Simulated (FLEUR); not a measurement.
# GdIn: parallel and opposed starts

Aim: find out whether GdIn carries moments, and which collinear order costs least.

Program: FLEUR MaX-R8.1. Level of theory: PBE with U = 6 eV on Gd f; all-electron FLAPW, Dirac cores, scalar-relativistic bands. Results are calculated unless marked as measured.

Report form: the programs' logs are mostly left out.

## (1) The structure

Symmetry: P4/mmm, No. 123, tetragonal system. Conventional cell: a = 3.830 Å, b = 3.830 Å, c = 3.640 Å, α = 90.00°, β = 90.00°, γ = 90.00°. Gd has 8 In at 3.26 Å and 2 Gd at 3.64 Å nearest. Nearest to In lie 8 Gd at 3.26 Å and 2 In at 3.64 Å. Farther neighbours are not listed.

Structure file:

```xyz
2
Lattice="3.8300 0.0000 0.0000 0.0000 3.8300 0.0000 0.0000 0.0000 3.6400" Properties=species:S:1:pos:R:3 pbc="T T T"
Gd    0.0000    0.0000    0.0000
In    1.9150    1.9150    1.8200
```

## (2) Run 1 (ferro +)

The parallel start comes first: it shows whether parallel moments hold. A Hubbard U acts on the open shell, since semilocal functionals spread its electrons too much.

The file n_mmp_mat seeds the f occupations with whole cubic orbitals by Hund's first rule, so that the U acts from the first pass. inpgen writes inp.xml from crystal.txt; cutoffs, mixing, functional, smearing and local orbitals are then set in the file. The k list default-1 (kpts.xml, not shown) is a Γ-centred 8×8×8 mesh; where the ranks do not divide the number of points, some are split in two of half the weight.

The input, inp.xml:

```
<?xml version="1.0" encoding="UTF-8" standalone="no"?>
<fleurInput fleurInputVersion="0.39">
   <comment>
      GdIn
   </comment>
   <calculationSetup>
      <cutoffs Kmax="3.6" Gmax="10.8" GmaxXC="10.8" numbands="0"/>
      <scfLoop itmax="120" minDistance="0.0001" maxIterBroyd="15" imix="Anderson" alpha="0.05" precondParam="0.0" spinf="2.0" sdNocoIR="T"/>
      <coreElectrons ctail="T" frcor="F" kcrel="0" coretail_lmax="0"/>
      <xcFunctional name="pbe" relativisticCorrections="F"/>
      <magnetism jspins="2"/>
      <soc l_soc="F" theta="0.0" phi="0.0" spav="F"/>
      <expertModes spex="0" secvar="F"/>
      <geometryOptimization l_f="F" forcealpha="1.0" forcemix="BFGS" epsdisp="0.00001" epsforce="0.00001"/>
      <ldaU l_linMix="F" mixParam="0.05" spinf="1.0"/>
   </calculationSetup>
   <cell>
      <bzIntegration valenceElectrons="31.0" mode="hist" fermiSmearingEnergy="0.00183747">
         <kPointListSelection listName="default-1"/>
         <xi:include xmlns:xi="http://www.w3.org/2001/XInclude" href="kpts.xml"> </xi:include>
      </bzIntegration>
      <xi:include xmlns:xi="http://www.w3.org/2001/XInclude" href="sym.xml"> </xi:include>
      <bulkLattice scale="1.0">
         <bravaisMatrix>
            <row-1>    7.2376510572179997     0.0000000000000000     0.0000000000000000</row-1>
            <row-2>    0.0000000000000000     7.2376510572179997     0.0000000000000000</row-2>
            <row-3>    0.0000000000000000     0.0000000000000000     6.8786030935440001</row-3>
         </bravaisMatrix>
      </bulkLattice>
   </cell>
   <atomSpecies>
      <species name="Gadolinium7.000" element="Gd" atomicNumber="64">
         <mtSphere radius="2.8" gridPoints="925" logIncrement="0.014"/>
         <atomicCutoffs lmax="10" lnonsphr="8"/>
         <electronConfig flipSpins="F">
            <coreConfig>(1s1/2) (2s1/2) (2p1/2) (2p3/2) (3s1/2) (3p1/2) (3p3/2) (4s1/2) (3d3/2) (3d5/2) (4p1/2) (4p3/2) (4d3/2) (4d5/2)</coreConfig>
            <valenceConfig>(5s1/2) (5p1/2) (5p3/2) (6s1/2) (4f5/2) (4f7/2) (5d3/2) (5d5/2)</valenceConfig>
            <stateOccupation state="(4f5/2)" spinUp="2.5" spinDown="0.5"/>
            <stateOccupation state="(4f7/2)" spinUp="4.0" spinDown="0.0"/>
            <stateOccupation state="(5d3/2)" spinUp="0.4" spinDown="0.0"/>
            <stateOccupation state="(5d5/2)" spinUp="0.6" spinDown="0.0"/>
         </electronConfig>
         <energyParameters s="6" p="6" d="5" f="4"/>
         <ldaU l="3" U="6.0" J="0.0" l_amf="F"/>
         <lo type="SCLO" l="0" n="5" eDeriv="0"/>
         <lo type="SCLO" l="1" n="5" eDeriv="0"/>
      </species>
      <species name="Indium (In)" element="In" atomicNumber="49">
         <mtSphere radius="2.8" gridPoints="925" logIncrement="0.014"/>
         <atomicCutoffs lmax="10" lnonsphr="8"/>
         <electronConfig flipSpins="F">
            <coreConfig>(1s1/2) (2s1/2) (2p1/2) (2p3/2) (3s1/2) (3p1/2) (3p3/2) (4s1/2) (3d3/2) (3d5/2) (4p1/2) (4p3/2)</coreConfig>
            <valenceConfig>(5s1/2) (4d3/2) (4d5/2) (5p1/2) (5p3/2)</valenceConfig>
            <stateOccupation state="(5p1/2)" spinUp="0.166667" spinDown="0.166667"/>
            <stateOccupation state="(5p3/2)" spinUp="0.333333" spinDown="0.333333"/>
         </electronConfig>
         <energyParameters s="5" p="5" d="5" f="4"/>
         <lo type="SCLO" l="2" n="4" eDeriv="0"/>
      </species>
   </atomSpecies>
   <atomGroups>
      <atomGroup species="Gadolinium7.000">
         <relPos label="                   1">.0000000000 .0000000000 .0000000000</relPos>
         <force calculate="T" relaxXYZ="TTT"/>
      </atomGroup>
      <atomGroup species="Indium (In)">
         <relPos label="                   2">1.000/2.000 1.000/2.000 1.000/2.000</relPos>
         <force calculate="T" relaxXYZ="TTT"/>
      </atomGroup>
   </atomGroups>
   <output dos="F" band="F" slice="F">
      <bandDOS minEnergy="-.5*Htr" maxEnergy="0.5*Htr" sigma="0.015" storeEVData="T"/>
      <plotting iplot="0" polar="F">
         <plot TwoD="T" vec1="  1.0  0.0  0.0" vec2="  0.0  1.0  0.0" vec3="  0.0  0.0  1.0" zero="  0.0  0.0  0.0" file="plot"/>
      </plotting>
      <moessbauerParams electricFieldGradient="F" isomerShift="F" coreHyperfine="F" valenceHyperfine="F"/>
   </output>
</fleurInput>
```

The input, crystal.txt:

```
GdIn
&input film=F cartesian=F /
3.83000000000  0.00000000000  0.00000000000
0.00000000000  3.83000000000  0.00000000000
0.00000000000  0.00000000000  3.64000000000
1.8897261246
1.0 1.0 1.0

2
64 0.00000000000  0.00000000000  0.00000000000 : 7.000
49 0.50000000000  0.50000000000  0.50000000000

&kpt div1=8 div2=8 div3=8 gamma=T /
```

Launch:

```
OMP_NUM_THREADS=1 inpgen -f crystal.txt > inpgen.log  # inp.xml is then edited as shown
OMP_NUM_THREADS=1 mpirun -n 4 fleur_MPI > fleur.log
```

It took 49 s on 4 MPI ranks of Intel Xeon Platinum 8175M at 2.50GHz (Skylake/Cascade Lake), shared host; peak memory 0.31 GiB.

Read from the output:

```
free energy                                                       : -467053.3368 eV
program's band gap on this mesh (in a metal only a level spacing) : 0.006764 eV
magnetization                                                     : 7.339 μB
final state                                                       : ferromagnetic
largest moment                                                    : 7.218 μB
```

After 18 cycles the largest moment stands at 7.22 μB.

## (3) Start 2: antiferro q=(1/2,1/2,0) +-

Another pattern of signs weighs the neighbour shells otherwise.

The cell is doubled to 4 atoms to hold this order. The mesh is halved along the doubled vector, so that both cells sample the same points. The k list default-1 (kpts.xml, not shown) is a Γ-centred 4×8×8 mesh.

Edit inp.xml of step 2 so:

```diff
@@ -17,3 +17,3 @@
    <cell>
-      <bzIntegration valenceElectrons="31.0" mode="hist" fermiSmearingEnergy="0.00183747">
+      <bzIntegration valenceElectrons="62.0" mode="hist" fermiSmearingEnergy="0.00183747">
          <kPointListSelection listName="default-1"/>
@@ -24,4 +24,4 @@
          <bravaisMatrix>
-            <row-1>    7.2376510572179997     0.0000000000000000     0.0000000000000000</row-1>
-            <row-2>    0.0000000000000000     7.2376510572179997     0.0000000000000000</row-2>
+            <row-1>   14.4753021144359995     0.0000000000000000     0.0000000000000000</row-1>
+            <row-2>    7.2376510572179997     7.2376510572179997     0.0000000000000000</row-2>
             <row-3>    0.0000000000000000     0.0000000000000000     6.8786030935440001</row-3>
@@ -41,2 +41,18 @@
             <stateOccupation state="(5d5/2)" spinUp="0.6" spinDown="0.0"/>
+         </electronConfig>
+         <energyParameters s="6" p="6" d="5" f="4"/>
+         <ldaU l="3" U="6.0" J="0.0" l_amf="F"/>
+         <lo type="SCLO" l="0" n="5" eDeriv="0"/>
+         <lo type="SCLO" l="1" n="5" eDeriv="0"/>
+      </species>
+      <species name="Gadolinium-7.000" element="Gd" atomicNumber="64">
+         <mtSphere radius="2.8" gridPoints="925" logIncrement="0.014"/>
+         <atomicCutoffs lmax="10" lnonsphr="8"/>
+         <electronConfig flipSpins="F">
+            <coreConfig>(1s1/2) (2s1/2) (2p1/2) (2p3/2) (3s1/2) (3p1/2) (3p3/2) (4s1/2) (3d3/2) (3d5/2) (4p1/2) (4p3/2) (4d3/2) (4d5/2)</coreConfig>
+            <valenceConfig>(5s1/2) (5p1/2) (5p3/2) (6s1/2) (4f5/2) (4f7/2) (5d3/2) (5d5/2)</valenceConfig>
+            <stateOccupation state="(4f5/2)" spinUp="0.5" spinDown="2.5"/>
+            <stateOccupation state="(4f7/2)" spinUp="0.0" spinDown="4.0"/>
+            <stateOccupation state="(5d3/2)" spinUp="0.0" spinDown="0.4"/>
+            <stateOccupation state="(5d5/2)" spinUp="0.0" spinDown="0.6"/>
          </electronConfig>
@@ -65,4 +81,9 @@
       </atomGroup>
+      <atomGroup species="Gadolinium-7.000">
+         <relPos label="                   2">1.000/2.000 .0000000000 .0000000000</relPos>
+         <force calculate="T" relaxXYZ="TTT"/>
+      </atomGroup>
       <atomGroup species="Indium (In)">
-         <relPos label="                   2">1.000/2.000 1.000/2.000 1.000/2.000</relPos>
+         <relPos label="                   3">.0000000000 1.000/2.000 1.000/2.000</relPos>
+         <relPos label="                   4">1.000/2.000 1.000/2.000 1.000/2.000</relPos>
          <force calculate="T" relaxXYZ="TTT"/>
```

The input, crystal.txt:

```
GdIn
&input film=F cartesian=F /
7.66000000000  0.00000000000  0.00000000000
3.83000000000  3.83000000000  0.00000000000
0.00000000000  0.00000000000  3.64000000000
1.8897261246
1.0 1.0 1.0

4
64 0.00000000000  0.00000000000  0.00000000000 : 7.000
64 0.50000000000  0.00000000000  0.00000000000 : -7.000
49 0.00000000000  0.50000000000  0.50000000000
49 0.50000000000  0.50000000000  0.50000000000

&kpt div1=4 div2=8 div3=8 gamma=T /
```

The job ended after 3 min (4 MPI ranks; peak memory 0.47 GiB; 12 min of CPU time).

Spin moment in the muffin-tin sphere by atom:

```csv
atom,spin moment in the muffin-tin sphere (μB)
Gd1,7.27
Gd2,-7.27
In3,0.00
In4,0.00
```

Numbers from this step:

| Item | Value |
| --- | --- |
| free energy | -934106.7100 eV |
| program's band gap on this mesh (in a metal only a level spacing) | 7.90e-7 eV |
| magnetization | 0 μB |
| final state | antiferromagnetic |

It lies 18.2 meV a seeded atom under the first start, and its largest moment is 7.27 μB against 7.22 μB.

## (4) Order 3, typed as antiferro q=(1/2,1/2,1/2) +-

An opposed order shows whether neighbours prefer unlike signs.

This order needs a doubled cell of 4 atoms. The mesh is halved along the doubled vector, so that both cells sample the same points.

Edit inp.xml of step 3 so:

```diff
@@ -26,3 +26,3 @@
             <row-2>    7.2376510572179997     7.2376510572179997     0.0000000000000000</row-2>
-            <row-3>    0.0000000000000000     0.0000000000000000     6.8786030935440001</row-3>
+            <row-3>    7.2376510572179997     0.0000000000000000     6.8786030935440001</row-3>
          </bravaisMatrix>
@@ -86,4 +86,4 @@
       <atomGroup species="Indium (In)">
-         <relPos label="                   3">.0000000000 1.000/2.000 1.000/2.000</relPos>
-         <relPos label="                   4">1.000/2.000 1.000/2.000 1.000/2.000</relPos>
+         <relPos label="                   3">-1.000/4.000 1.000/2.000 1.000/2.000</relPos>
+         <relPos label="                   4">1.000/4.000 1.000/2.000 1.000/2.000</relPos>
          <force calculate="T" relaxXYZ="TTT"/>
```

The input, crystal.txt:

```
GdIn
&input film=F cartesian=F /
7.66000000000  0.00000000000  0.00000000000
3.83000000000  3.83000000000  0.00000000000
3.83000000000  0.00000000000  3.64000000000
1.8897261246
1.0 1.0 1.0

4
64 0.00000000000  0.00000000000  0.00000000000 : 7.000
64 0.50000000000  0.00000000000  0.00000000000 : -7.000
49 0.75000000000  0.50000000000  0.50000000000
49 0.25000000000  0.50000000000  0.50000000000

&kpt div1=4 div2=8 div3=8 gamma=T /
```

The job ended after 2.5 min (4 MPI ranks; peak memory 0.47 GiB; 10 min of CPU time).

Spin moment in the muffin-tin sphere by atom:

```csv
atom,spin moment in the muffin-tin sphere (μB)
Gd1,7.17
Gd2,-7.17
In3,0.00
In4,0.00
```

Read from the output:

```yaml
free_energy: -934106.6547 eV
program_s_band_gap_on_this_mesh_in_a_metal_only_a_level_spacing: 3.89e-8 eV
magnetization: 0 μB
final_state: antiferromagnetic
```

It lies 9.46 meV a seeded atom over the first start, and its largest moment is 7.17 μB against 7.22 μB.

## (5) Order 4, typed as antiferro q=(0,1/2,0) +-

Reversing part of the moments tests the sign of the couplings between them.

This order needs a doubled cell of 4 atoms. The mesh is halved along the doubled vector, so that both cells sample the same points. The k list default-1 (kpts.xml, not shown) is a Γ-centred 8×4×8 mesh.

Edit inp.xml of step 4 so:

```diff
@@ -24,5 +24,5 @@
          <bravaisMatrix>
-            <row-1>   14.4753021144359995     0.0000000000000000     0.0000000000000000</row-1>
-            <row-2>    7.2376510572179997     7.2376510572179997     0.0000000000000000</row-2>
-            <row-3>    7.2376510572179997     0.0000000000000000     6.8786030935440001</row-3>
+            <row-1>    7.2376510572179997     0.0000000000000000     0.0000000000000000</row-1>
+            <row-2>    0.0000000000000000    14.4753021144359995     0.0000000000000000</row-2>
+            <row-3>    0.0000000000000000     0.0000000000000000     6.8786030935440001</row-3>
          </bravaisMatrix>
@@ -82,3 +82,3 @@
       <atomGroup species="Gadolinium-7.000">
-         <relPos label="                   2">1.000/2.000 .0000000000 .0000000000</relPos>
+         <relPos label="                   2">.0000000000 1.000/2.000 .0000000000</relPos>
          <force calculate="T" relaxXYZ="TTT"/>
@@ -86,4 +86,4 @@
       <atomGroup species="Indium (In)">
-         <relPos label="                   3">-1.000/4.000 1.000/2.000 1.000/2.000</relPos>
-         <relPos label="                   4">1.000/4.000 1.000/2.000 1.000/2.000</relPos>
+         <relPos label="                   3">1.000/2.000 1.000/4.000 1.000/2.000</relPos>
+         <relPos label="                   4">1.000/2.000 -1.000/4.000 1.000/2.000</relPos>
          <force calculate="T" relaxXYZ="TTT"/>
```

The input, crystal.txt:

```
GdIn
&input film=F cartesian=F /
3.83000000000  0.00000000000  0.00000000000
0.00000000000  7.66000000000  0.00000000000
0.00000000000  0.00000000000  3.64000000000
1.8897261246
1.0 1.0 1.0

4
64 0.00000000000  0.00000000000  0.00000000000 : 7.000
64 0.00000000000  0.50000000000  0.00000000000 : -7.000
49 0.50000000000  0.25000000000  0.50000000000
49 0.50000000000  0.75000000000  0.50000000000

&kpt div1=8 div2=4 div3=8 gamma=T /
```

Wall time 3.2 min (4 MPI ranks); peak memory 0.48 GiB; 13 min of CPU time.

Read from the output:

```yaml
free_energy: -934106.7446 eV
program_s_band_gap_on_this_mesh_in_a_metal_only_a_level_spacing: 3.54e-6 eV
magnetization: 0 μB
final_state: antiferromagnetic
largest_moment: 7.304 μB
```

It lies 35.5 meV a seeded atom under the first start, and its largest moment is 7.30 μB against 7.22 μB.

## (6) Start 5: antiferro q=(0,1/2,1/2) +-

This order needs a doubled cell of 4 atoms. The mesh is halved along the doubled vector, so that both cells sample the same points.

Edit inp.xml of step 5 so:

```diff
@@ -26,3 +26,3 @@
             <row-2>    0.0000000000000000    14.4753021144359995     0.0000000000000000</row-2>
-            <row-3>    0.0000000000000000     0.0000000000000000     6.8786030935440001</row-3>
+            <row-3>    0.0000000000000000     7.2376510572179997     6.8786030935440001</row-3>
          </bravaisMatrix>
@@ -86,4 +86,4 @@
       <atomGroup species="Indium (In)">
-         <relPos label="                   3">1.000/2.000 1.000/4.000 1.000/2.000</relPos>
-         <relPos label="                   4">1.000/2.000 -1.000/4.000 1.000/2.000</relPos>
+         <relPos label="                   3">1.000/2.000 .0000000000 1.000/2.000</relPos>
+         <relPos label="                   4">1.000/2.000 1.000/2.000 1.000/2.000</relPos>
          <force calculate="T" relaxXYZ="TTT"/>
```

The input, crystal.txt:

```
GdIn
&input film=F cartesian=F /
3.83000000000  0.00000000000  0.00000000000
0.00000000000  7.66000000000  0.00000000000
0.00000000000  3.83000000000  3.64000000000
1.8897261246
1.0 1.0 1.0

4
64 0.00000000000  0.00000000000  0.00000000000 : 7.000
64 0.00000000000  0.50000000000  0.00000000000 : -7.000
49 0.50000000000  0.00000000000  0.50000000000
49 0.50000000000  0.50000000000  0.50000000000

&kpt div1=8 div2=4 div3=8 gamma=T /
```

The job ended after 3 min (4 MPI ranks; peak memory 0.47 GiB).

Numbers from this step:

```yaml
free_energy: -934106.6756 eV
program_s_band_gap_on_this_mesh_in_a_metal_only_a_level_spacing: 0.03869 eV
magnetization: 0 μB
final_state: antiferromagnetic
largest_moment: 7.221 μB
```

It lies 0.989 meV a seeded atom under the first start, and its largest moment is 7.22 μB against 7.22 μB.

## (7) Order 6, typed as antiferro q=(0,0,1/2) +-

The cell is doubled to 4 atoms to hold this order. The mesh is halved along the doubled vector, so that both cells sample the same points. The k list default-1 (kpts.xml, not shown) is a Γ-centred 8×8×4 mesh.

Edit inp.xml of step 6 so:

```diff
@@ -25,4 +25,4 @@
             <row-1>    7.2376510572179997     0.0000000000000000     0.0000000000000000</row-1>
-            <row-2>    0.0000000000000000    14.4753021144359995     0.0000000000000000</row-2>
-            <row-3>    0.0000000000000000     7.2376510572179997     6.8786030935440001</row-3>
+            <row-2>    0.0000000000000000     7.2376510572179997     0.0000000000000000</row-2>
+            <row-3>    0.0000000000000000     0.0000000000000000    13.7572061870880002</row-3>
          </bravaisMatrix>
@@ -82,3 +82,3 @@
       <atomGroup species="Gadolinium-7.000">
-         <relPos label="                   2">.0000000000 1.000/2.000 .0000000000</relPos>
+         <relPos label="                   2">.0000000000 .0000000000 1.000/2.000</relPos>
          <force calculate="T" relaxXYZ="TTT"/>
@@ -86,4 +86,4 @@
       <atomGroup species="Indium (In)">
-         <relPos label="                   3">1.000/2.000 .0000000000 1.000/2.000</relPos>
-         <relPos label="                   4">1.000/2.000 1.000/2.000 1.000/2.000</relPos>
+         <relPos label="                   3">1.000/2.000 1.000/2.000 1.000/4.000</relPos>
+         <relPos label="                   4">1.000/2.000 1.000/2.000 -1.000/4.000</relPos>
          <force calculate="T" relaxXYZ="TTT"/>
```

The input, crystal.txt:

```
GdIn
&input film=F cartesian=F /
3.83000000000  0.00000000000  0.00000000000
0.00000000000  3.83000000000  0.00000000000
0.00000000000  0.00000000000  7.28000000000
1.8897261246
1.0 1.0 1.0

4
64 0.00000000000  0.00000000000  0.00000000000 : 7.000
64 0.00000000000  0.00000000000  0.50000000000 : -7.000
49 0.50000000000  0.50000000000  0.25000000000
49 0.50000000000  0.50000000000  0.75000000000

&kpt div1=8 div2=8 div3=4 gamma=T /
```

Run time: 1.8 min. Hardware: 4 MPI ranks; peak memory 0.4 GiB.

Read from the output:

```
free energy                                                       : -934106.7189 eV
program's band gap on this mesh (in a metal only a level spacing) : 0.01409 eV
magnetization                                                     : 0 μB
final state                                                       : antiferromagnetic
largest moment                                                    : 7.272 μB
```

It lies 22.6 meV a seeded atom under the first start, and its largest moment is 7.27 μB against 7.22 μB.

(Continued in part 2 of 2.)

[Logs and program files are shortened in this print: banners, set-up blocks, solver, clock and traceback lines can be left out without a mark of their own.]

[Logs are printed without paths, hosts, clocks, repeated set-up lines and the standing remarks that a program may print on its own settings, such as how far it seeks lower states.]

[Hosts, paths, dates, database ids (printed as entryN), source tags and the programs' standing remarks are cut or masked in the printed files.]

[Where a cell is said to come from a database of computed structures, the database is the Materials Project.]
